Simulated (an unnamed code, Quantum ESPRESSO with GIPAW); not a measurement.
# From a shielding tensor to span, skew and asymmetry: 1H in NaOH

A GIPAW calculation (PBEsol, plane-wave PAW, Quantum ESPRESSO with GIPAW in a patched development version; no macroscopic shape term) gives this shielding tensor, in ppm and Cartesian axes, for one H site of NaOH (atom 5; bound to O; site symmetry m):

```
     19.732        0.000        2.142
      0.000       21.718        0.000
      2.287        0.000       36.960
```

The cell is the P2_1/m form of a database entry, atoms relaxed, static and at 0 K.

Reference lines, from the same functional and files: 1H: δ = (29.97 − σ) / 1.233, zero at TMS, fitted to 10 measured values, from Ca(BH4)2, Ca(OH)2, CsH2PO4, LiBH4, LiH, MgH2, NaH and NH4H2PO4, with a scatter of 0.56 ppm r.m.s. (this compound left out), with σ taken with the shape term of a sphere (7.2 ppm here). Kinds of site that fitted badly were split off after the misses were seen, so the scatter is that of the points kept.

**Task.** Find the isotropic shielding, the principal values, span and skew, and the reduced anisotropy and asymmetry, and turn them into shifts.

1. The isotropic value is a third of the trace: (19.732 + 21.718 + 36.960) / 3 = 26.14 ppm.

2. Line positions depend to first order on the symmetric part alone, (σ + σᵀ)/2. The antisymmetric part, at most 0.07 ppm here, drops out. Less the isotropic value, the symmetric part is

```
     -6.405        0.000        2.214
      0.000       -4.419        0.000
      2.214        0.000       10.823
```

3. For this traceless matrix D, let p = tr(D²)/6 = 31.25 and q = det(D)/2 = 164.0. With φ = arccos(q / p^(3/2)) / 3 = 6.72°, the eigenvalues are 2√p cos(φ + 120°·m): 11.10, -4.42 and -6.68. So σ11 = 19.45, σ22 = 21.72 and σ33 = 37.24 ppm.

4. Span Ω = σ33 − σ11 = 17.79 ppm. Skew κ = 3(σ_iso − σ22)/Ω = 0.75.

5. In the Haeberlen order, zz is the value farthest from σ_iso (37.24), yy the nearest (21.72). The reduced anisotropy is σ_zz − σ_iso = 11.10 ppm and η = (σ_yy − σ_xx)/(σ_zz − σ_iso) = 0.20.

6. On the shift scale δ = (29.97 − σ − 7.17) / 1.233: δ_iso = -2.70 ppm, δ11 = 2.72, δ22 = 0.88, δ33 = -11.71 ppm. From the shielding alone, a static powder pattern of a rigid site has its edges at δ11 and δ33 and its peak at δ22; dipolar couplings among these abundant spins would blur it. The line's scatter, 0.56 ppm, is the least error to expect on δ_iso. The slope was fitted to isotropic values, so its use on principal values is an assumption. The sphere's term is a rough estimate taken as isotropic; its anisotropy can move the principal values by a few ppm, most in hexagonal and trigonal cells, where this build's susceptibility is unreliable.

Measured cost of this study's runs, whether or not they are used above (PBEsol+D3(BJ), NaHO, 6 atoms, k-mesh 5×5×3, cutoff 75 Ry), all on 2 MPI ranks of Arm Neoverse V2, shared host:

| program | run | wall time |
| --- | --- | --- |
| Quantum ESPRESSO's pw.x | SCF | 60 s |
| Quantum ESPRESSO's gipaw.x | NMR shieldings | 9.9 min |

Each time is that of one step. Some steps read the files of earlier runs, which need not all be listed here.

[Banner, clock, file and message-heading lines were taken out of the pw.x and gipaw.x logs.]

[Logs are printed without paths, hosts, clocks, repeated set-up lines and the standing remarks that a program may print on its own settings, such as how far it seeks lower states.]

[Hosts, paths, dates, database ids (printed as entryN), source tags and the programs' standing remarks are cut or masked in the printed files.]

[This study's Quantum ESPRESSO runs used a patched development version (8.0dev).]
